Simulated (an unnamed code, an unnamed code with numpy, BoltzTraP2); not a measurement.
# Band extrema and thermoelectric coefficients of AgCl, part 4 of 4

Wanted: the gap, valleys, effective masses and constant-relaxation-time transport of AgCl.

unnamed code; DFT LDA, scalar-relativistic, plane waves, PAW.

So far, hole density-of-states mass at 300 K (m_e): step 10 (transport from the interpolated bands) 2.4.

### Step 11. The same bands in BoltzTraP2

BoltzTraP2 reads the same dense bands, as an independent check.

This step: DFT LDA, scalar-relativistic, plane waves, PAW; rigid bands, constant relaxation time (BoltzTraP2 26.3.1).

Started as:

```
btp2 -vv -n 2 interpolate -m 8 -e -0.1 -E 0.1 boltztrap.boltztrap
btp2 -vv -n 2 integrate interpolation.bt2 300:1000:300
```

Numbers of over 12 decimals in the logs are rounded to 6 here.

The log of the run:

```text
[... loader messages cut ...]
INFO    │ successfully loaded a VASP calculation
INFO    │ Fermi energy: 0.384012
INFO    │ Number of independent second-order linear response tensors: 3
INFO    │ Nvalence (before BANDANA) = 52.0
INFO    │ BANDANA output
INFO    │ 18 0.259901 0.285274 True
INFO    │ 19 0.264926 0.292109 True
INFO    │ 20 0.268341 0.301796 True
INFO    │ 21 0.275303 0.305712 True
INFO    │ 22 0.280906 0.348145 True
INFO    │ 23 0.292926 0.352779 True
INFO    │ 24 0.312870 0.375223 True
INFO    │ 25 0.317939 0.378903 True
INFO    │ 26 0.389109 0.538652 True
INFO    │ 27 0.477139 0.585653 True
INFO    │ Nvalence (after BANDANA chops off low and high lying bands) = 16.0
INFO    │ there are 399 irreducible k points in the input
INFO    │ 3192 irreducible k points have been requested
INFO    │ 8 unique rotations
INFO    │ 25536 total k points in the sphere
INFO    │ 3541 irreducible k points have been generated
INFO    │ the interpolation took 0.541 s
INFO    │ about to save the results to <dir>
INFO    │ saving the results took 0.165 s
INFO    │ successfully loaded a BT2 calculation
INFO    │ Fermi energy: 0.384012
INFO    │ sucessfully loaded interpolation.bt2
INFO    │ rebuilding the bands took 0.96 s
INFO    │ computing the DOS took 0.78 s
INFO    │ smoothing the DOS took 0.00119 s
INFO    │ Temperatures: [300. 600. 900.]
INFO    │ Fermi level from DFT: 0.384012
INFO    │ Refined Fermi level: 0.384033
INFO    │ Intrinsic chemical potential for each T: [0.38403292 0.38745612 0.38943645]
INFO    │ Chemical potentials: [0.28598272 0.28645754 0.28693236 0.28740718 0.287882   0.28835682
INFO    │  ...
INFO    │ computing the FD moments took 0.332 s
INFO    │ trace output file: interpolation.trace
INFO    │ conductivity/seebeck output file: interpolation.condtens
INFO    │ Hall coefficient output file: interpolation.halltens
INFO    │ JSON output file: interpolation.btj
```

Run time: 7.2 s. Hardware: 2 threads of Intel Xeon Platinum 8488C (Sapphire Rapids), shared host; peak memory 2.6 GiB.

Resolved: 1.6 or more steps of the interpolation mesh to the thermal or Fermi wavevector, and some 400 points in the thermal shell; interpolated between the rows of .condtens and .halltens to the stated doping. Transport, by row:

```
T (K)  doping (cm^-3, + holes)  mu - E_VBM (eV)  S x (uV/K)  S y (uV/K)  S z (uV/K)  sigma/tau x (1/(Ω m s))  sigma/tau y (1/(Ω m s))  sigma/tau z (1/(Ω m s))  kappa_e/tau x (W/(m K s))  kappa_e/tau y (W/(m K s))  kappa_e/tau z (W/(m K s))  R_H xyz, B along z (cm³/C)  resolved by the mesh
  300                 -1.00e21            1.382        -8.7       -11.5       -15.1                  7.70e19                  4.61e19                  7.25e19                    6.18e14                    3.49e14                    5.41e14                    -0.00632                   yes
  300                 -3.00e20           0.8501       -32.2       -16.6       -15.7                  2.91e19                  1.90e19                  2.48e19                    2.35e14                    1.40e14                    2.44e14                     -0.0209                    no
  300                 -1.00e20           0.5692       -22.8       -32.4       -28.7                  1.12e19                  7.18e18                  1.21e19                    8.95e13                    5.21e13                    7.82e13                     -0.0632                    no
  300                 -3.00e19           0.4096       -68.5       -75.3       -72.3                  3.96e18                  2.30e18                  3.93e18                    2.47e13                    1.57e13                    2.26e13                      -0.209                    no
  300                 -1.00e19           0.3333      -140.4      -135.2      -134.4                  1.28e18                  8.04e17                  1.25e18                    8.27e12                    4.84e12                    8.53e12                       -0.61                    no
  300                 -1.00e18           0.2491      -303.5      -321.2      -313.6                  1.38e17                  7.90e16                  1.31e17                    9.54e11                    4.30e11                    8.47e11                       -6.27                    no
  300                  1.00e18           0.1168       577.5         7.1       575.6                  3.82e16                  1.32e15                  5.26e16                    7.35e11                    1.58e11                    7.59e11                       -5.92                   yes
  300                  1.00e19           0.0566         413       308.8       400.4                  3.71e17                  7.57e15                  5.13e17                    2.41e12                    6.62e10                    2.97e12                       0.558                   yes
  300                  3.00e19           0.0262       320.3       226.8       307.7                  1.12e18                  2.08e16                  1.53e18                    7.20e12                    1.29e11                    8.90e12                       0.192                   yes
  300                  1.00e20          -0.0119       222.4       143.1       209.7                  3.75e18                  5.33e16                  5.06e18                    2.54e13                    4.33e11                    3.09e13                      0.0555                   yes
  300                  3.00e20            -0.06       147.7       136.8       133.7                  1.15e19                  1.06e17                  1.47e19                    8.72e13                    1.28e12                    1.04e14                      0.0146                   yes
  300                  1.00e21          -0.1406       101.8       123.6        90.5                  4.22e19                  4.76e17                  4.72e19                    2.93e14                    3.11e12                    3.32e14                      0.0028                   yes
  600                 -1.00e21            1.378       -17.8       -15.4         -19                  8.00e19                  4.65e19                  7.24e19                    1.18e15                    6.69e14                    1.03e15                    -0.00617                   yes
  600                 -3.00e20           0.8447       -39.2       -36.5       -36.4                  3.05e19                  1.89e19                  2.85e19                    4.42e14                    2.71e14                    4.31e14                     -0.0208                   yes
  600                 -1.00e20           0.5623       -69.6       -70.8       -67.6                  1.16e19                  7.14e18                  1.14e19                    1.60e14                    9.62e13                    1.50e14                     -0.0623                    no
  600                 -3.00e19           0.3935      -132.5      -135.3        -132                  3.78e18                  2.28e18                  3.67e18                    4.97e13                    2.82e13                    4.88e13                      -0.206                    no
  600                 -1.00e19           0.3055      -187.7      -208.1      -182.8                  1.41e18                  8.34e17                  1.38e18                    3.25e13                    9.90e12                    3.48e13                      -0.562                    no
  600                 -1.00e18           0.2401        -126      -285.9       -97.8                  6.14e17                  3.07e17                  6.23e17                    5.24e13                    4.17e12                    5.78e13                       -1.29                    no
  600                  1.00e18           0.2211       -42.9      -309.2        -4.5                  5.19e17                  2.23e17                  5.42e17                    6.13e13                    3.50e12                    6.63e13                       -1.53                    no
  600                  1.00e19           0.1658       301.5      -341.1       321.7                  5.78e17                  8.69e16                  6.68e17                    5.93e13                    3.71e12                    5.91e13                       -1.28                   yes
  600                  3.00e19           0.1123       395.2      -170.7         385                  1.26e18                  4.54e16                  1.52e18                    4.03e13                    5.80e12                    4.13e13                      -0.377                   yes
  600                  1.00e20           0.0464       328.6       202.9       311.9                  4.04e18                  5.83e16                  4.83e18                    5.90e13                    4.98e12                    6.64e13                    -0.00326                   yes
  600                  3.00e20           -0.022       244.5       258.1       228.6                  1.23e19                  1.47e17                  1.43e19                    1.56e14                    4.44e12                    1.79e14                      0.0073                   yes
  600                  1.00e21          -0.1182       157.8       203.7       147.3                  4.26e19                  5.44e17                  4.63e19                    4.93e14                    1.06e13                    5.53e14                     0.00139                   yes
  900                 -1.00e21            1.371       -28.8       -23.2         -27                  7.98e19                  4.60e19                  7.15e19                    1.73e15                    9.62e14                    1.54e15                    -0.00619                   yes
  900                 -3.00e20           0.8361       -55.6       -54.5       -53.6                  3.04e19                  1.87e19                  2.87e19                    6.37e14                    3.86e14                    6.00e14                     -0.0208                   yes
  900                 -1.00e20           0.5492       -99.7      -101.8       -97.5                  1.15e19                  7.05e18                  1.11e19                    2.37e14                    1.35e14                    2.28e14                      -0.062                   yes
  900                 -3.00e19           0.3799      -136.6      -169.5      -131.5                  4.30e18                  2.52e18                  4.20e18                    1.76e14                    4.68e13                    1.81e14                      -0.175                    no
  900                 -1.00e19           0.3158      -100.2      -208.2       -86.7                  2.79e18                  1.46e18                  2.77e18                    2.37e14                    2.98e13                    2.49e14                      -0.273                    no
  900                 -1.00e18           0.2889       -52.3      -225.7       -33.8                  2.40e18                  1.14e18                  2.42e18                    2.75e14                    2.56e13                    2.87e14                      -0.317                    no
  900                  1.00e18           0.2803       -31.6      -231.2       -11.6                  2.31e18                  1.04e18                  2.34e18                    2.86e14                    2.46e13                    2.98e14                      -0.329                    no
  900                  1.00e19            0.254        47.7      -246.8        70.4                  2.15e18                  8.01e17                  2.22e18                    3.15e14                    2.29e13                    3.22e14                      -0.352                    no
  900                  3.00e19           0.2094       201.9      -261.9       218.4                  2.29e18                  5.06e17                  2.46e18                    3.14e14                    2.41e13                    3.13e14                      -0.321                   yes
  900                  1.00e20           0.1264       331.1      -153.2       325.9                  4.50e18                  2.46e17                  5.00e18                    2.18e14                    3.81e13                    2.20e14                      -0.123                   yes
  900                  3.00e20           0.0346       285.6       197.1       275.4                  1.25e19                  2.56e17                  1.38e19                    2.45e14                    3.99e13                    2.70e14                     -0.0112                   yes
  900                  1.00e21          -0.0853       193.5         294       186.3                  4.17e19                  7.54e17                  4.46e19                    6.46e14                    3.92e13                    7.22e14                     1.04e-4                   yes
```

Where its mesh resolves the carriers it lies within 7 µV/K of the own sums, in the mean over directions.

### Step 12. Transport again, with the gap or the interpolation changed

Another number of star functions tests whether the interpolation has settled.

This step: DFT LDA, scalar-relativistic, plane waves, PAW (unnamed code with numpy post-processing).

Mean of the diagonal. Table of Seebeck coefficient by n-type doping:

```
n-type doping (cm^-3)  300 K (μV/K)  600 K (μV/K)  900 K (μV/K)
               1.0e17          -390          -147         -96.5
               1.0e18          -312          -166          -101
               3.0e18          -224          -193          -109
               1.0e19          -136          -193          -131
               3.0e19         -75.2          -133          -146
               1.0e20         -35.8         -70.3         -99.9
               3.0e20         -18.2         -36.5         -54.4
               1.0e21          -8.6             -             -
```

Mean of the diagonal. The Seebeck coefficient by p-type doping:

```
p-type doping (cm^-3)  300 K (μV/K)  600 K (μV/K)  900 K (μV/K)
               1.0e17          -111          -142         -95.6
               1.0e18           380          -119         -91.4
               3.0e18           447         -59.9         -81.7
               1.0e19           375          93.7         -44.2
               3.0e19           285           202          52.5
               1.0e20           192           282           168
               3.0e20           140           244           253
               1.0e21           104           170           225
```

The hot, lightly doped rows show conduction by both carriers. Its onset is set by the gap, which a semilocal level does not get right.

Settings: bands on 14×14×12 points, 5556 star functions (12 a point), sums on 112×112×105; no shift of the gap.

For p-type 1e18 cm⁻³ at 900 K the Seebeck coefficient goes from -91 to -91 µV/K.

### Step 13. Summary of results

| Quantity | Value |
| --- | --- |
| gap | 0.274 eV, indirect |
| valence-band maximum | Γ–Σ0 at 0.87 |
| conduction-band minimum | Γ |
| electron masses (mₑ) | 0.202, 0.205, 0.347 |
| hole masses (mₑ) | 0.461, 0.692, 7.97 |
| hole valleys | 2 |
| Seebeck coefficient at 300 K, n-type 1e19 cm⁻³ (x, y, z) | -136, -137, -136 µV/K |
| Seebeck coefficient at 300 K, p-type 1e19 cm⁻³ (x, y, z) | 410, 313, 401 µV/K |

**Reading.** AgCl has an indirect gap of 0.27 eV at this level, from Γ–Σ0 at 0.87 to Γ, with conductivity masses of 0.24 mₑ (from the curvature) for electrons and 0.80 mₑ for holes. The conduction valley is anisotropic: its heaviest mass is 1.7 times its lightest. At 1e20 cm⁻³ and 300 K the power factor over τ is larger for holes, by a factor of 10; equal relaxation times are assumed, which favours heavy bands. At low doping and high temperature, carriers excited across this gap cut the Seebeck coefficient and raise the Lorenz number. BoltzTraP2 and the finer own interpolation differ by 0 µV/K in the median over 19 shared points, 7 at most. Semilocal functionals usually give gaps that are too small, and light masses that are too light along with them. Spin–orbit coupling is left out, which can shift and split bands of the heavier elements.

[Launcher and loader lines and one remark on files are left out of these logs.]

[Logs are printed without paths, hosts, clocks, repeated set-up lines and the standing remarks that a program may print on its own settings, such as how far it seeks lower states.]

[Hosts, paths, dates, database ids (printed as entryN), source tags and the programs' standing remarks are cut or masked in the printed files.]
